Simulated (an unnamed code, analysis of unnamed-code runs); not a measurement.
# The antisite Al_S in Al2ZnS4 (Fd-3m) at charge −1

Wanted: the geometry of Al_S at charge −1 in Al2ZnS4 (Fd-3m), and the states that it brings. We take a cell of 56 host atoms with 1 S taken out and 1 Al put in.

Main program and level: unnamed code; plane-wave PAW DFT, PBEsol; relaxation and single points of a defect supercell at fixed charge in a uniform background.

## 1. Starting point

The cell holds 56 atoms: 17 Al, 8 Zn and 31 S. Cell: a = 9.974 Å, b = 9.974 Å, c = 9.974 Å, α = 90.0°, β = 90.0°, γ = 90.0°. It derives from Al2ZnS4 (space group Fd-3m). Nearest the centre at fractional (0.384, 0.616, 0.616): Al26 at 0.00 Å, Zn18 at 2.32 Å, Al12 at 2.41 Å, Al1 at 2.41 Å, Al6 at 2.41 Å, S56 at 3.27 Å, S51 at 3.27 Å, S33 at 3.27 Å. The cell carries charge −1.

Screening for the image-charge correction: ε∞ = 6.54, ε0 = 11.03, from a response run on this crystal (DFPT, PBEsol) at that run's own cell.

The cell's shortest repeat is 10.0 Å.

The run is spin-polarised, with the moment locked to 2 μB.

## 2. Relaxing the atoms, PBEsol

Random displacements of about 0.05 Å break the site symmetry at the start, so that the relaxation can reach a distorted minimum if there is one. Forces are taken at the zone centre alone. The cell holds 1 electron more than the neutral one, with a uniform background that keeps it neutral on the whole. The moment is locked at 2 μB to get this spin state; other moments, where tried, are runs of their own.

qm1_M2.relax_smeared/input.yaml reads:

```yaml
crystal:
  lattice:
    - [9.97351626, 0.0, 0.0]
    - [0.0, 9.97351626, 0.0]
    - [0.0, 0.0, 9.97351626]
  atoms:
    - { symbol: Al, position: [0.375, 0.375, 0.625] }
    - { symbol: Al, position: [0.375, 0.875, 0.125] }
    - { symbol: Al, position: [0.875, 0.375, 0.125] }
    - { symbol: Al, position: [0.875, 0.875, 0.625] }
    - { symbol: Al, position: [0.375, 0.125, 0.875] }
    - { symbol: Al, position: [0.375, 0.625, 0.375] }
    - { symbol: Al, position: [0.875, 0.125, 0.375] }
    - { symbol: Al, position: [0.875, 0.625, 0.875] }
    - { symbol: Al, position: [0.125, 0.125, 0.625] }
    - { symbol: Al, position: [0.125, 0.625, 0.125] }
    - { symbol: Al, position: [0.625, 0.125, 0.125] }
    - { symbol: Al, position: [0.625, 0.625, 0.625] }
    - { symbol: Al, position: [0.125, 0.375, 0.875] }
    - { symbol: Al, position: [0.125, 0.875, 0.375] }
    - { symbol: Al, position: [0.625, 0.375, 0.375] }
    - { symbol: Al, position: [0.625, 0.875, 0.875] }
    - { symbol: Zn, position: [0.25, 0.25, 0.25] }
    - { symbol: Zn, position: [0.25, 0.75, 0.75] }
    - { symbol: Zn, position: [0.75, 0.25, 0.75] }
    - { symbol: Zn, position: [0.75, 0.75, 0.25] }
    - { symbol: Zn, position: [0.0, 0.0, 0.0] }
    - { symbol: Zn, position: [0.0, 0.5, 0.5] }
    - { symbol: Zn, position: [0.5, 0.0, 0.5] }
    - { symbol: Zn, position: [0.5, 0.5, 0.0] }
    - { symbol: S, position: [0.38407402, 0.11592598, 0.11592598] }
    - { symbol: Al, position: [0.38407402, 0.61592598, 0.61592598] }
    - { symbol: S, position: [0.88407402, 0.11592598, 0.61592598] }
    - { symbol: S, position: [0.88407402, 0.61592598, 0.11592598] }
    - { symbol: S, position: [0.36592598, 0.36592598, 0.86592598] }
    - { symbol: S, position: [0.36592598, 0.86592598, 0.36592598] }
    - { symbol: S, position: [0.86592598, 0.36592598, 0.36592598] }
    - { symbol: S, position: [0.86592598, 0.86592598, 0.86592598] }
    - { symbol: S, position: [0.38407402, 0.38407402, 0.38407402] }
    - { symbol: S, position: [0.38407402, 0.88407402, 0.88407402] }
    - { symbol: S, position: [0.88407402, 0.38407402, 0.88407402] }
    - { symbol: S, position: [0.88407402, 0.88407402, 0.38407402] }
    - { symbol: S, position: [0.36592598, 0.13407402, 0.63407402] }
    - { symbol: S, position: [0.36592598, 0.63407402, 0.13407402] }
    - { symbol: S, position: [0.86592598, 0.13407402, 0.13407402] }
    - { symbol: S, position: [0.86592598, 0.63407402, 0.63407402] }
    - { symbol: S, position: [0.13407402, 0.36592598, 0.63407402] }
    - { symbol: S, position: [0.13407402, 0.86592598, 0.13407402] }
    - { symbol: S, position: [0.63407402, 0.36592598, 0.13407402] }
    - { symbol: S, position: [0.63407402, 0.86592598, 0.63407402] }
    - { symbol: S, position: [0.13407402, 0.13407402, 0.86592598] }
    - { symbol: S, position: [0.13407402, 0.63407402, 0.36592598] }
    - { symbol: S, position: [0.63407402, 0.13407402, 0.36592598] }
    - { symbol: S, position: [0.63407402, 0.63407402, 0.86592598] }
    - { symbol: S, position: [0.11592598, 0.38407402, 0.11592598] }
    - { symbol: S, position: [0.11592598, 0.88407402, 0.61592598] }
    - { symbol: S, position: [0.61592598, 0.38407402, 0.61592598] }
    - { symbol: S, position: [0.61592598, 0.88407402, 0.11592598] }
    - { symbol: S, position: [0.11592598, 0.11592598, 0.38407402] }
    - { symbol: S, position: [0.11592598, 0.61592598, 0.88407402] }
    - { symbol: S, position: [0.61592598, 0.11592598, 0.88407402] }
    - { symbol: S, position: [0.61592598, 0.61592598, 0.38407402] }
  host:
    repeats: [1, 1, 1]
    atoms:
      - { symbol: Al, position: [0.375, 0.375, 0.625] }
      - { symbol: Al, position: [0.375, 0.875, 0.125] }
      # ... 54 more atoms of the perfect host
total_charge: -1
basis:
  ecutwfc: 420
  xc_grid: 2
hamiltonian:
  xc: pbesol
  pseudopotentials: { kind: paw, paw: { folder: soft_1 }, xc_functional: pbe }
kpoints:
  mp_grid: { grid: [1, 1, 1] }
magnetization:
  spin_polarized: true
  initial_magnetization: 2
  spin_locking: { lock_magnetization: hard }
scf:
  occupations: { method: fermi_dirac, width: 0.01 }
  max_iter: 100
output:
  forces: true
  charged_corrections:
    epsilon: 6.54
    static_epsilon: 11.03
    defect_position: [0.384074, 0.615926, 0.615926]
relax:
  f_tol: 0.01
  max_steps: 80
  random_displacement: { amplitude: 0.05, seed: 663 }
checkpoint:
  write: "../qm1_M2.relax_smeared.run"
  compress: false
  write_wavefunctions: true
  write_every: 100000
```

The run is started by

```console
$ dft run input.yaml --threads 4 --pin off --max-ram 7536MiB --backend cpu --events-out ev --progress --plain --runs-dir out
```

Numbers of over 12 decimals in the logs are rounded to 6 here.

The program printed:

```text
[... repeated set-up lines and file paths are left out, and long positions are rounded to six places ...]
Engine: dft, aarch64-unknown-linux-gnu
Pseudopotentials: kind: paw
Pseudopotential: Al, paw, valence charge 3, recommended cutoff 420 eV (normal), soft_1/Al.paw
Pseudopotential: Zn, paw, valence charge 12, recommended cutoff 420 eV (normal), soft_1/Zn.paw
Pseudopotential: S, paw, valence charge 6, recommended cutoff 420 eV (normal), soft_1/S.paw
Functional definition: PBEsol
  exchange = pbesol_x
  correlation = pbesol_c
Crystal: 56 atoms, lattice volume = 992.076 Å³
Basis set: ecut = 420 eV, 19381 PW (Γ), exchange–correlation on 144×144×144 points (8 copies of the dense FFT grid, shifted against one another)
Bands: 224, of which v1, the nominal top of the filled ones, is band 167 counted from 1 (166 counted from 0)
Symmetry: 1 space group operations
k-points: 1
Non-local potential: Al, projectors of the file, l = 0: 2, l = 1: 2, l = 2: 1
Non-local potential: Zn, projectors of the file, l = 0: 2, l = 1: 2, l = 2: 3, l = 3: 1
Non-local potential: S, projectors of the file, l = 0: 2, l = 1: 2, l = 2: 1
PAW form: soft (Blöchl's): semilocal exchange-correlation on the pseudo side does not see the compensation charge
PAW frozen core: Al, regenerated for the run's functional, and the local potential with it (the file was generated under x = pbe(κ = 0.804, μ = 0.219515), c = pbe(β = 0.066725))
PAW frozen core: Zn, regenerated for the run's functional, and the local potential with it (the file was generated under x = pbe(κ = 0.804, μ = 0.219515), c = pbe(β = 0.066725))
PAW frozen core: S, regenerated for the run's functional, and the local potential with it (the file was generated under x = pbe(κ = 0.804, μ = 0.219515), c = pbe(β = 0.066725))
PAW one-centre angular grid: Al, 110 points (default); XC on 64 Gauss nodes
PAW one-centre angular grid: Zn, 590 points (default); XC on 64 Gauss nodes
PAW one-centre angular grid: S, 110 points (default); XC on 64 Gauss nodes
Initial density: superposition of atomic densities (chi_scale 0.1, normalization cell, long waves kept (reshape's long-wave potential 0.24 eV rms))
Starting moments: Σ|m| = 2 μB on 56 of 56 sites
Initial wavefunctions: pseudopotential atomic-orbital guess
Functional: x = pbesol(κ = 0.804, μ = 0.123457), c = pbesol(β = 0.046)
SCF iter   1: F=—  HF=-62646.330926 eV  |F-HF|=—  |Δ(HF+E_count)|=         —  Δρ=2.27e-2 (↑2.27e-2 ↓2.27e-2)  dr2=2.76e1  dr2_m=1.33e-1  M=2.000 μB ∫|m|=2.017 μB  β_m=0.30  ethr=3.10e-3  ⟨swp⟩=11.0  Hψ=2777  notcnv=0  defer=30
preconditioner: auto → Resta (q_TF=auto, 2.276 Å⁻¹)  ε∞=5.0  [insulator: Δε(μ)=0.249 eV  Ē_g=10.796 eV  σ=0.010 eV  W_gap=1.00  n_scr=202 (ndim 8)  ℏωp=21.5 eV  f_vac=0.000  D(μ)=0.00/eV (n_scr^D=0)  ε∞_Penn≈5.0]
spin=Collinear: Resta preconditioning applied to the charge; magnetization (m = ρ↑ − ρ↓) channel mixes plain (no charge-response kernel on spin).
SCF iter   2: F=—  HF=-62642.250728 eV  |F-HF|=—  |Δ(HF+E_count)|=    4.08e0  Δρ=1.48e-2 (↑1.48e-2 ↓1.44e-2)  dr2=1.14e1  dr2_m=8.64e-2  M=2.000 μB ∫|m|=2.025 μB  β_m=0.55  ethr=3.10e-3  ⟨swp⟩=3.5  Hψ=771  notcnv=0  defer=102
SCF iter   3: F=—  HF=-62639.540875 eV  |F-HF|=—  |Δ(HF+E_count)|=    2.71e0  Δρ=5.20e-3 (↑4.92e-3 ↓5.20e-3)  dr2=7.26e-1  dr2_m=3.84e-3  M=2.000 μB ∫|m|=2.101 μB  β_m=0.52  ethr=3.10e-3  ⟨swp⟩=2.5  Hψ=643  notcnv=0  defer=102
SCF iter   4: F=—  HF=-62639.357108 eV  |F-HF|=—  |Δ(HF+E_count)|=   1.84e-1  Δρ=2.28e-3 (↑2.28e-3 ↓2.25e-3)  dr2=1.54e-1  dr2_m=7.86e-4  M=2.000 μB ∫|m|=2.132 μB  β_m=0.66  ethr=2.17e-4  ⟨swp⟩=2.5  Hψ=802  notcnv=0  defer=102
SCF iter   5: F=—  HF=-62639.358704 eV  |F-HF|=—  |Δ(HF+E_count)|=   1.60e-3  Δρ=6.44e-4 (↑6.44e-4 ↓6.32e-4)  dr2=2.03e-2  dr2_m=1.49e-4  M=2.000 μB ∫|m|=2.140 μB  β_m=0.72  ethr=4.62e-5  ⟨swp⟩=2.0  Hψ=623  notcnv=0  defer=102
SCF iter   6: F=—  HF=-62639.360585 eV  |F-HF|=—  |Δ(HF+E_count)|=   1.88e-3  Δρ=3.73e-4 (↑3.61e-4 ↓3.73e-4)  dr2=4.11e-3  dr2_m=9.55e-6  M=2.000 μB ∫|m|=2.152 μB  β_m=0.66  ethr=6.09e-6  ⟨swp⟩=2.0  Hψ=788  notcnv=0  defer=102
SCF iter   7: F=—  HF=-62639.360292 eV  |F-HF|=—  |Δ(HF+E_count)|=   2.94e-4  Δρ=1.78e-4 (↑1.78e-4 ↓1.77e-4)  dr2=8.74e-4  dr2_m=2.22e-6  M=2.000 μB ∫|m|=2.152 μB  β_m=0.62  ethr=1.23e-6  ⟨swp⟩=3.0  Hψ=631  notcnv=0  defer=102
SCF iter   8: F=—  HF=-62639.360964 eV  |F-HF|=—  |Δ(HF+E_count)|=   6.73e-4  Δρ=6.43e-5 (↑6.43e-5 ↓6.36e-5)  dr2=2.23e-4  dr2_m=1.43e-6  M=2.000 μB ∫|m|=2.151 μB  β_m=0.81  ethr=2.62e-7  ⟨swp⟩=2.0  Hψ=616  notcnv=0  defer=102
SCF iter   9: F=—  HF=-62639.361080 eV  |F-HF|=—  |Δ(HF+E_count)|=   1.16e-4  Δρ=1.41e-5 (↑1.40e-5 ↓1.41e-5)  dr2=1.31e-5  dr2_m=2.30e-8  M=2.000 μB ∫|m|=2.152 μB  β_m=0.79  ethr=6.67e-8  ⟨swp⟩=2.0  Hψ=618  notcnv=0  defer=102
SCF iter  10: F=—  HF=-62639.361088 eV  |F-HF|=—  |Δ(HF+E_count)|=   7.46e-6  Δρ=1.20e-5 (↑1.18e-5 ↓1.20e-5)  dr2=3.18e-6  dr2_m=5.11e-9  M=2.000 μB ∫|m|=2.152 μB  β_m=0.80  ethr=7.49e-10  ⟨swp⟩=5.0  Hψ=1452  notcnv=0
SCF iter  11: F=-62639.361086 eV  HF=-62639.361088 eV  |F-HF|=1.80e-6  |Δ(HF+E_count)|=   5.67e-7  Δρ=8.77e-6 (↑8.66e-6 ↓8.77e-6)  dr2=1.61e-6  dr2_m=1.57e-9  M=2.000 μB ∫|m|=2.152 μB  ethr=7.49e-10  ⟨swp⟩=4.5  Hψ=1329  notcnv=0
SCF 1 converged in 11 iterations: F = -62639.361086 eV  dr2 = 1.61e-6
  greatest PAW one-centre occupation: 0.984 electrons in one spin orbital (limit 2), on the Zn atom at site 22 (counted from 0), in its partial waves of l = 2
relax step   1: F+E_penalty+E_count = -62639.36108641 eV  Δ(F+E_penalty+E_count) = +0.000e0 eV  max|allowed force component| = 1.969e0 eV/Å  Δτ_max = 0.0000 Å  (11 SCF iters, dr2 threshold 2.50e-6 eV, accepted)
[... the SCF cycles and remarks between the steps are left out from here to the last step ...]
relax step   2: F+E_penalty+E_count = -62640.36626558 eV  Δ(F+E_penalty+E_count) = -1.005e0 eV  max|allowed force component| = 5.374e-1 eV/Å  Δτ_max = 0.1540 Å  (6 SCF iters, dr2 threshold 1.00e-4 eV, accepted)
relax step   3: F+E_penalty+E_count = -62640.59563849 eV  Δ(F+E_penalty+E_count) = -2.294e-1 eV  max|allowed force component| = 1.592e-1 eV/Å  Δτ_max = 0.0875 Å  (7 SCF iters, dr2 threshold 1.80e-5 eV, accepted)
relax step   4: F+E_penalty+E_count = -62640.61797779 eV  Δ(F+E_penalty+E_count) = -2.234e-2 eV  max|allowed force component| = 5.283e-2 eV/Å  Δτ_max = 0.0246 Å  (7 SCF iters, dr2 threshold 1.89e-6 eV, accepted)
relax step   5: F+E_penalty+E_count = -62640.62216405 eV  Δ(F+E_penalty+E_count) = -4.186e-3 eV  max|allowed force component| = 1.972e-2 eV/Å  Δτ_max = 0.0240 Å  (9 SCF iters, dr2 threshold 2.45e-7 eV, accepted)
SCF iter   1: F=—  HF=-62640.621900 eV  |F-HF|=—  |Δ(HF+E_count)|=         —  Δρ=1.01e-4 (↑9.93e-5 ↓1.01e-4)  dr2=4.57e-4  dr2_m=1.14e-5  M=2.000 μB ∫|m|=2.118 μB  β_m=0.30  ethr=1.18e-6  ⟨swp⟩=5.5  Hψ=1254  notcnv=0  defer=102
SCF iter   2: F=—  HF=-62640.621854 eV  |F-HF|=—  |Δ(HF+E_count)|=   4.57e-5  Δρ=7.31e-5 (↑6.96e-5 ↓7.31e-5)  dr2=1.84e-4  dr2_m=5.45e-6  M=2.000 μB ∫|m|=2.118 μB  β_m=0.59  ethr=1.37e-7  ⟨swp⟩=2.0  Hψ=666  notcnv=0  defer=102
SCF iter   3: F=—  HF=-62640.621826 eV  |F-HF|=—  |Δ(HF+E_count)|=   2.85e-5  Δρ=1.62e-5 (↑1.52e-5 ↓1.62e-5)  dr2=6.69e-6  dr2_m=3.79e-7  M=2.000 μB ∫|m|=2.118 μB  β_m=0.67  ethr=5.52e-8  ⟨swp⟩=2.0  Hψ=618  notcnv=0  defer=102
SCF iter   4: F=—  HF=-62640.622430 eV  |F-HF|=—  |Δ(HF+E_count)|=   6.05e-4  Δρ=9.60e-6 (↑9.35e-6 ↓9.60e-6)  dr2=1.99e-6  dr2_m=6.22e-8  M=2.000 μB ∫|m|=2.118 μB  β_m=0.58  ethr=2.00e-9  ⟨swp⟩=2.5  Hψ=669  notcnv=0  defer=102
SCF iter   5: F=—  HF=-62640.622430 eV  |F-HF|=—  |Δ(HF+E_count)|=   5.25e-7  Δρ=2.99e-6 (↑2.70e-6 ↓2.99e-6)  dr2=2.04e-7  dr2_m=2.64e-8  M=2.000 μB ∫|m|=2.118 μB  β_m=0.65  ethr=5.95e-10  ⟨swp⟩=2.0  Hψ=616  notcnv=0  defer=102
iter 6 did not close the SCF: its close was put off for a magnetic moment that had not settled (scf_convergence_deferred on its scf_iter line)
SCF iter   6: F=-62640.622430 eV  HF=-62640.622430 eV  |F-HF|=1.10e-8  |Δ(HF+E_count)|=   5.93e-8  Δρ=1.11e-6 (↑9.15e-7 ↓1.11e-6)  dr2=2.22e-8  dr2_m=5.10e-9  M=2.000 μB ∫|m|=2.118 μB  β_m=0.82  ethr=2.99e-11  ⟨swp⟩=5.0  Hψ=1399  notcnv=0
iter 7 did not close the SCF: its close was put off for a magnetic moment that had not settled (scf_convergence_deferred on its scf_iter line)
SCF iter   7: F=-62640.622430 eV  HF=-62640.622430 eV  |F-HF|=4.85e-9  |Δ(HF+E_count)|=   2.49e-8  Δρ=4.93e-7 (↑4.34e-7 ↓4.93e-7)  dr2=5.22e-9  dr2_m=3.56e-10  M=2.000 μB ∫|m|=2.118 μB  β_m=0.75  ethr=6.66e-12  ⟨swp⟩=2.0  Hψ=1154  notcnv=0
SCF iter   8: F=-62640.622430 eV  HF=-62640.622430 eV  |F-HF|=1.43e-9  |Δ(HF+E_count)|=  4.15e-10  Δρ=2.50e-7 (↑2.35e-7 ↓2.50e-7)  dr2=1.32e-9  dr2_m=6.98e-11  M=2.000 μB ∫|m|=2.118 μB  ethr=1.56e-12  ⟨swp⟩=1.0  Hψ=1074  notcnv=0
SCF 6 converged in 8 iterations: F = -62640.622430 eV  dr2 = 1.32e-9
relax step   6: F+E_penalty+E_count = -62640.62243000 eV  Δ(F+E_penalty+E_count) = -2.659e-4 eV  max|allowed force component| = 9.030e-3 eV/Å  Δτ_max = 0.0065 Å  (8 SCF iters, accepted)
NSCF: frozen V_eff on 1 k-points
the band table was solved once a step of the walk had ended and its energy, with any forces and stress, was formed, with the checks that follow a solve (2317 applications of the Hamiltonian). They found nothing against the state; [...]
SCF converged after 8 iterations
Stability checked in part: among states of this total moment the steps that led to this state did not find it unstable. No probe was made; neither looks for a lower state of another moment (fixed_total_moment; see scf.lower_state_search)
Magnetization: 2.0000 μB (168.0000 up, 166.0000 down)
Absolute magnetization: 2.1213 μB (∫|ρ↑−ρ↓|, with the PAW one-centre terms)
Spin contamination: 0.0063 ħ² per cell (⟨S²⟩ above its minimum at these occupations)
Per-site moments (μB) at R_I (Å): [(0.090001, 0.965601), (0.00436231, 0.979868), (0.011698, 0.986840), [... 53 left out ...]
Free energy (F): -62640.622430 eV
Harris-Foulkes:  -62640.622430 eV  (|F-HF|=1.43e-9)
Internal energy: -62640.622430 eV  (E = F + TS)
E sigma→0 (E₀):  -62640.622430 eV
Fermi energy:    8.274379 (↑ 8.314129, ↓ 8.187105) eV
--- Per-component energies (eV) ---
  E_band       = 315.755504
  E_kinetic    = 4941.197752
  E_local      = -22303.072583  (includes V_loc(G=0)·N_el)
  E_nonlocal   = 7797.661762
  E_hartree    = 8561.153447
  E_xc         = -4032.446268
  E_vxc        = -3531.225330  (∫ρ·V_xc dr)
  E_paw        = -41001.115315  (= ΣΔE_a)
  E_vpaw       = -3711.109024  (= ΣTr[D̂ρ^β])
  E_aug_tail   = -0.001962  (compensation charges beyond the density's cutoff)
  E_ewald      = -16612.623905
  E_core_change = 8.624641  (= ΣΔE_core)
  E_smearing   = -0.000000  (= −TS)
  E_closure    = 0.000000  (closes the sum)
  E_deformation_potential = -13.398293  (in the stress; not in F)
  Σ components = -62640.622430   (vs F -62640.622430, Δ=0.00e0)
--- Forces (eV/Å), atoms counted from 1 ---
  atom   1  Al     0.00150018     0.00902957    -0.00150974
  atom   2  Al     0.00003776     0.00112615    -0.00063536
  [... 3 atoms left out ...]
  atom   6  Al     0.00165901    -0.00256370     0.00895251
  [... 5 atoms left out ...]
  atom  12  Al    -0.00671537    -0.00248358    -0.00293388
  [... 5 atoms left out ...]
  atom  18  Zn    -0.00376005     0.00232770     0.00263534
  [... 7 atoms left out ...]
  atom  26  Al     0.00532846    -0.00536424    -0.00704400
  [... 6 atoms left out ...]
  atom  33  S      0.00069481    -0.00125128     0.00039258
  [... 10 atoms left out ...]
  atom  44  S     -0.00171108    -0.00001996    -0.00004771
  [... 3 atoms left out ...]
  atom  48  S     -0.00407553     0.00107555    -0.00011587
  [... 2 atoms left out ...]
  atom  51  S     -0.00221848     0.00016998     0.00013504
  [... 4 atoms left out ...]
  atom  56  S      0.00210978    -0.00100330    -0.00166078
  max |Σ_I F_I| component: 8.45e-6 eV/Å
--- Charged-cell corrections in eV (Makov–Payne, q = -1.000 e, ε = 11.030) ---
  F (periodic)     = -62640.622430  (uncorrected; the corrections below are reported, never added to it)
  E_corr1          = +0.185696  (monopole, q²α_M/2εL)
  F Makov-Payne    = -62640.436734  (F + E_corr1; no measured alignment; for a localised charge, not one spread in a band: unchecked)
  no potential alignment in this run, which stands beside a crystal: run the host's input off dft write-host-input, and read the two finished runs by dft place-levels (neither reads a slab, a wire or a sheet, whose cell leaves a vacuum)
--- Band table (eV) ---
  k-point 0 ↑: bands = ["-7.7325", "-6.9906", "-6.9904", "-6.9785", [... 216 left out ...] "13.5177", "13.5178", "13.5711", "13.5721"]
  k-point 0 ↓: bands = ["-7.7161", "-6.9811", "-6.9810", "-6.9671", [... 216 left out ...] "13.5496", "13.5498", "13.6127", "13.6135"]
--- Relaxed structure (6 steps of the walk, 6 accepted, 0 SCFs on fresh bases) ---
  F+E_penalty+E_count = -62640.62243000 eV   max|allowed force component| = 9.030e-3 eV/Å
  atoms:
    - { symbol: Al, position: [0.384025, 0.364104, 0.616353] }
    - { symbol: Al, position: [0.374403, 0.878022, 0.128912] }
    [... 3 atoms left out ...]
    - { symbol: Al, position: [0.383769, 0.616083, 0.364615] }
    [... 5 atoms left out ...]
    - { symbol: Al, position: [0.635706, 0.615942, 0.616550] }
    [... 5 atoms left out ...]
    - { symbol: Zn, position: [0.240162, 0.759759, 0.760205] }
    [... 7 atoms left out ...]
    - { symbol: Al, position: [0.375159, 0.624544, 0.625303] }
    [... 6 atoms left out ...]
    - { symbol: S, position: [0.389975, 0.375426, 0.375708] }
    [... 10 atoms left out ...]
    - { symbol: S, position: [0.631079, 0.866825, 0.634285] }
    [... 3 atoms left out ...]
    - { symbol: S, position: [0.631123, 0.633807, 0.867355] }
    [... 2 atoms left out ...]
    - { symbol: S, position: [0.624682, 0.375289, 0.610294] }
    [... 4 atoms left out ...]
    - { symbol: S, position: [0.624402, 0.609962, 0.375882] }
```

Elapsed: 73 s, on 4 threads of Arm Neoverse V1, shared host; peak memory 1.6 GiB; 4.7 min of CPU time.

The steps of the relaxation:

| step | energy less that of the first step (eV) | largest force component (eV/Å) |
| --- | --- | --- |
| 1 | 0.0000 | 1.9691 |
| 2 | -1.0052 | 0.5374 |
| 3 | -1.2346 | 0.1592 |
| 4 | -1.2569 | 0.0528 |
| 5 | -1.2611 | 0.0197 |
| 6 | -1.2613 | 0.0090 |

The atoms that moved most (Å, from the sites as typed, ahead of the random displacement, the mean shift of all atoms taken out):

| atom | dx | dy | dz | length |
| --- | --- | --- | --- | --- |
| Zn18 | -0.099 | 0.100 | 0.100 | 0.172 |
| Al1 | 0.089 | -0.106 | -0.088 | 0.164 |
| Al12 | 0.106 | -0.088 | -0.086 | 0.162 |
| Al6 | 0.086 | -0.087 | -0.106 | 0.162 |
| Al26 | -0.090 | 0.088 | 0.091 | 0.156 |
| S51 | 0.086 | -0.085 | -0.058 | 0.134 |
| S33 | 0.058 | -0.084 | -0.085 | 0.133 |
| S56 | 0.083 | -0.057 | -0.084 | 0.131 |

The largest force component ends at 0.0090 eV/Å, within the tolerance of 0.01 eV/Å. The energy fell by 1.26 eV, counted from the randomly displaced start.

Neighbours of Al26 at the end:

| atom | distance (Å) |
| --- | --- |
| Zn18 | 2.333 |
| Al1 | 2.601 |
| Al12 | 2.601 |
| Al6 | 2.603 |
| S29 | 3.512 |
| S41 | 3.514 |
| S48 | 3.515 |
| S44 | 3.516 |
| S46 | 3.517 |
| S30 | 3.518 |
| S56 | 3.520 |
| S33 | 3.520 |
| S51 | 3.521 |

(Continued in part 2 of 2.)

[Logs are printed without paths, hosts, clocks, repeated set-up lines and the standing remarks that a program may print on its own settings, such as how far it seeks lower states.]

[Hosts, paths, dates, database ids (printed as entryN), source tags and the programs' standing remarks are cut or masked in the printed files.]

[A defect's name tells the site on which it was built; relaxed atoms can leave that site.]

[For some hosts the program warned that the k-mesh of the response run may be too coarse for force constants and the static dielectric constant; such warnings are not shown here.]
